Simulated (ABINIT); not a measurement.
# CdTe (F-43m): G0W0 with and without spin-orbit coupling

Is the spin-orbit change of the gap of CdTe (F-43m) the same in DFT and in GW?

Program: ABINIT 10.8.3. Level of theory: PBE and many-body steps on it, plane waves. Results are calculated unless marked as measured.

**The experiments to reproduce.**

- Gap 1.48 ± 0.02 eV: direct optical gap from Tauc analysis, 1.5 h deposition; UV-vis diffuse reflectance; film (electrodeposited 1.5 h on FTO, Te-rich) (“Electrodeposition of CdTe Thin Films for Solar Energy Water Splitting”, 2020, pmc:7177234).

- Gap 1.592 eV: near-band-edge L1 bound-exciton energy extrapolated to 0 K (Varshni), slightly below the true gap; temperature-dependent photoluminescence; 0 K; bulk crystal (vertical Bridgman single crystal) (“Photoluminescence characteristics of Cd1-xMnxTe single crystals grown by the vertical Bridgman method”, 2012, pmc:3275455).

- Gap 1.32 ± 0.02 eV: direct optical gap from Tauc analysis, 2.5 h deposition; UV-vis diffuse reflectance; film (electrodeposited 2.5 h on FTO, nearly stoichiometric) (“Electrodeposition of CdTe Thin Films for Solar Energy Water Splitting”, 2020, pmc:7177234).

Report form: the programs' logs are mostly left out.

## (1) Starting point

It takes space group F-43m (No. 216, cubic). Conventional cell: a = 6.480 Å, b = 6.480 Å, c = 6.480 Å, α = 90.00°, β = 90.00°, γ = 90.00°. Cd has 4 Te at 2.81 Å nearest. Te has 4 Cd at 2.81 Å nearest. Farther neighbours and most contacts between anions are not listed.

The cell and positions come from the Crystallography Open Database and are kept as given unless a step says otherwise. Spin-orbit coupling is left out unless a step names it.

## (2) Empty states on the mesh, 4×4×4 mesh, 167 bands

This step: ABINIT 10.8.3; DFT, PBE, plane waves, norm-conserving pseudopotentials.

The sums over transitions need many empty states on a uniform mesh; this step solves for them.

run.abi reads:

```
acell 3*1.0 Angstrom
rprim 
  0.000000000000 3.240000000000 3.240000000000
  3.240000000000 0.000000000000 3.240000000000
  3.240000000000 3.240000000000 0.000000000000
ntypat 2
znucl 48 52
natom 2
typat 1 2
xred 
  0.000000000000 0.000000000000 0.000000000000
  0.250000000000 0.250000000000 0.250000000000
pp_dirpath "pseudos"
pseudos "Cd.upf, Te.upf"
ecut 47
ngkpt 4 4 4
nshiftk 1
shiftk 0 0 0
kptopt 1
chksymbreak 0
iscf -2
irdden 1
istwfk *1
nband 167
nbdbuf 14
tolwfr 1e-09
nstep 60
prtvol 0
indata_prefix "in"
outdata_prefix "out"
tmpdata_prefix "tmp"
```

Run with:

```sh
> OMP_NUM_THREADS=1 mpirun -n 8 abinit run.abi > log
```

It took 99 s on 8 MPI ranks of Arm Neoverse N1, shared host; peak memory 0.83 GiB; 13 min of CPU time.

Numbers from this step:

```yaml
gap: 0.7704 eV
k_of_the_valence_top: 0, 0, 0
k_of_the_conduction_bottom: 0, 0, 0
least_direct_gap: 0.7704 eV
k_points_computed: 8
lowest_point_of_the_top_converged_band_above_the_valence_top: 79.6662 eV
```

On this mesh the gap is 0.770 eV.

The density comes from a self-consistent run that is not shown.

## (3) Screening, 4×4×4 mesh, 153 bands, screening to 149.7 eV

The RPA dielectric matrix is built and inverted for each q.

This step: RPA screening on PBE, plane waves, norm-conserving pseudopotentials.

Edit run.abi of step 2 so:

```diff
@@ -20,10 +20,11 @@
 chksymbreak 0
-iscf -2
-irdden 1
 istwfk *1
-nband 167
-nbdbuf 14
-tolwfr 1e-09
-nstep 60
-prtvol 0
+occopt 1
+irdwfk 1
+optdriver 3
+nband 153
+ecuteps 5.5
+inclvkb 0
+awtr 1
+symchi 1
 indata_prefix "in"
```

Elapsed: 2.3 min, on 8 MPI ranks; peak memory 2.7 GiB.

Numbers from this step:

```yaml
eps_infinity_with_local_fields_on_this_mesh_along_the_program_s_q_direction: 26.94
the_same_without_local_fields: 28.24
plasma_frequency: 29.86 eV
plane_waves_in_the_screening_matrix: 283
```

Local fields lower ε∞ by 5 %.

## (4) Scalar-relativistic

The self-energy is evaluated for the states that the input lists, and the levels follow from it, in one-shot runs by the linearised quasiparticle equation.

This step: G0W0 on PBE, plane waves, norm-conserving pseudopotentials.

Edit run.abi of step 3 so:

```diff
@@ -23,8 +23,15 @@
 irdwfk 1
-optdriver 3
+optdriver 4
 nband 153
+gwcalctyp 0
+ecutsigx 47
+symsigma 1
+nkptgw 1
+kptgw 
+  0.0000000000 0.0000000000 0.0000000000
+bdgw 
+  20 26
 ecuteps 5.5
-inclvkb 0
-awtr 1
-symchi 1
+irdscr 1
+ppmodel 1
 indata_prefix "in"
```

Wall time 14 s (8 MPI ranks); peak memory 2.1 GiB; 1.8 min of CPU time.

This step gave:

```
G0W0 gap on the points computed              : 1.532 eV
starting gap on the mesh                     : 0.7704 eV
k of the valence top                         : 0, 0, 0
k of the conduction bottom                   : 0, 0, 0
Z at the valence top                         : 0.801
Z at the conduction bottom                   : 0.813
least direct G0W0 gap on the computed points : 1.532 eV
```

The gap on the mesh goes from 0.77 eV to 1.53 eV, a correction of +0.76 eV.

## (5) Empty states on the mesh, 4×4×4 mesh, 336 bands

This step: DFT, PBE with spin-orbit coupling, plane waves, norm-conserving pseudopotentials.

Edit run.abi of step 4 so:

```diff
@@ -15,2 +15,3 @@
 ecut 47
+nspinor 2
 ngkpt 4 4 4
@@ -20,18 +21,10 @@
 chksymbreak 0
+iscf -2
+irdden 1
 istwfk *1
-occopt 1
-irdwfk 1
-optdriver 4
-nband 153
-gwcalctyp 0
-ecutsigx 47
-symsigma 1
-nkptgw 1
-kptgw 
-  0.0000000000 0.0000000000 0.0000000000
-bdgw 
-  20 26
-ecuteps 5.5
-irdscr 1
-ppmodel 1
+nband 336
+nbdbuf 30
+tolwfr 1e-09
+nstep 60
+prtvol 0
 indata_prefix "in"
```

It took 11 min on 8 MPI ranks; peak memory 1.4 GiB; 87 min of CPU time.

Numbers from this step:

| Property | Result |
| --- | --- |
| gap | 0.4939 eV |
| k of the valence top | 0, 0, 0 |
| k of the conduction bottom | 0, 0, 0 |
| least direct gap | 0.4939 eV |
| k points computed | 8 |
| lowest point of the top converged band, above the valence top | 80.5052 eV |

On this mesh the gap is 0.494 eV.

The density comes from a self-consistent run that is not shown, made with spin-orbit coupling and fully relativistic files.

## (6) Screening, 4×4×4 mesh, 306 bands, screening to 149.7 eV

This step: RPA screening on PBE with spin-orbit coupling, plane waves, norm-conserving pseudopotentials.

Edit run.abi of step 5 so:

```diff
@@ -21,10 +21,11 @@
 chksymbreak 0
-iscf -2
-irdden 1
 istwfk *1
-nband 336
-nbdbuf 30
-tolwfr 1e-09
-nstep 60
-prtvol 0
+occopt 1
+irdwfk 1
+optdriver 3
+nband 306
+ecuteps 5.5
+inclvkb 0
+awtr 1
+symchi 1
 indata_prefix "in"
```

It took 22 min on 8 MPI ranks; peak memory 8.8 GiB.

This step gave:

```
ε∞ with local fields, on this mesh, along the program's q direction : 54.86
the same without local fields                                       : 56.68
plasma frequency                                                    : 29.86 eV
plane waves in the screening matrix                                 : 283
```

## (7) With spin-orbit coupling

This step: G0W0 on PBE with spin-orbit coupling, plane waves, norm-conserving pseudopotentials.

Edit run.abi of step 6 so:

```diff
@@ -24,8 +24,15 @@
 irdwfk 1
-optdriver 3
+optdriver 4
 nband 306
+gwcalctyp 0
+ecutsigx 47
+symsigma 0
+nkptgw 1
+kptgw 
+  0.0000000000 0.0000000000 0.0000000000
+bdgw 
+  41 48
 ecuteps 5.5
-inclvkb 0
-awtr 1
-symchi 1
+irdscr 1
+ppmodel 1
 indata_prefix "in"
```

It took 6.1 min on 8 MPI ranks; peak memory 5.3 GiB; 49 min of CPU time.

This step gave:

- G0W0 gap on the points computed: 1.225 eV
- starting gap on the mesh: 0.4939 eV
- k of the valence top: 0, 0, 0
- k of the conduction bottom: 0, 0, 0
- Z at the valence top: 0.799
- Z at the conduction bottom: 0.811
- least direct G0W0 gap on the computed points: 1.225 eV

Against G0W0 in ABINIT (4×4×4 mesh, 153 bands, screening to 149.7 eV, Godby-Needs plasmon pole), the gap moves by −0.307 eV.

## (8) Side by side

Times are wall times on 8 MPI ranks of Arm Neoverse N1, shared host, good to a factor of about two. A run's time includes the screening step that it read.

| run | mesh | bands | screening cutoff (eV) | DFT gap (eV) | gap on the mesh (eV) | direct (eV) | ε∞ used | time |
| --- | --- | --- | --- | --- | --- | --- | --- | --- |
| scalar-relativistic | 4×4×4 | 153 | 149.7 | 0.770 | 1.532 | 1.532 | 26.94 | 2.5 min |
| with spin-orbit coupling | 4×4×4 | 306 | 149.7 | 0.494 | 1.225 | 1.225 | 54.86 | 28 min |

## (9) Summary of results

| Quantity | Value |
| --- | --- |
| scalar-relativistic | 1.532 eV |
| with spin-orbit coupling | 1.225 eV |
| known limits | not at the basis limit; mesh may overstate the screening; screening head approximate; no spin-orbit coupling in some runs; coarse k mesh |

**Reading.** With spin-orbit coupling: −0.307 eV against scalar-relativistic, −0.276 eV of it in the start. Against experiment, by with spin-orbit coupling: the direct gap of 1.23 eV lies −0.25 eV from the measured 1.48 ± 0.02 eV (direct, 2020); the direct gap of 1.23 eV lies −0.37 eV from the measured 1.592 eV (exciton, 0 K, 2012); the direct gap of 1.23 eV lies −0.09 eV from the measured 1.32 ± 0.02 eV (direct, 2020). An exciton line or allowed optical edge lies below the quasiparticle gap by the binding energy; a forbidden edge can push the onset above it. These are gaps on the mesh, at modest bands and cutoff. The calculation has static nuclei and no excitons; a measured gap holds zero-point and thermal motion, which mostly lowers it. Bands and cutoff are finite, so the gap is not at the basis limit. The miss can reach some tenths of an eV and take either sign; the mesh is an error of its own. In the G0W0 runs levels were corrected at 1 k point alone, so a gap called «on the mesh» is the least over those, and an edge elsewhere would be missed. The 4×4×4 mesh is coarse for this cell, which bears on the long-range parts of exchange and screening. The RPA ε∞ on this mesh reaches over 25; with a narrow direct gap a coarse mesh can overstate it, and the correction is then too small. The long-wavelength limit of the screening leaves out the non-local commutator, which shifts ε∞.

[Paths, hosts, dates, memory and timing lines, banners, echoed tables and standing remarks are left out of the program output.]

[Logs are printed without paths, hosts, clocks, repeated set-up lines and the standing remarks that a program may print on its own settings, such as how far it seeks lower states.]

[Runs of the session that timed out or met a known fault of the program may be left out.]

[Hosts, paths, dates, database ids (printed as entryN), source tags and the programs' standing remarks are cut or masked in the printed files.]

[G0W0 gaps are taken among the corrected bands and points alone; a level outside them can change the order at an edge.]

[Where the unnamed code stands beside ABINIT at settings called matched, ABINIT's density can come from a denser mesh and the files from another edition; pairs whose starting gaps differed by over 0.03 eV were left out, so agreement reads better than it is.]
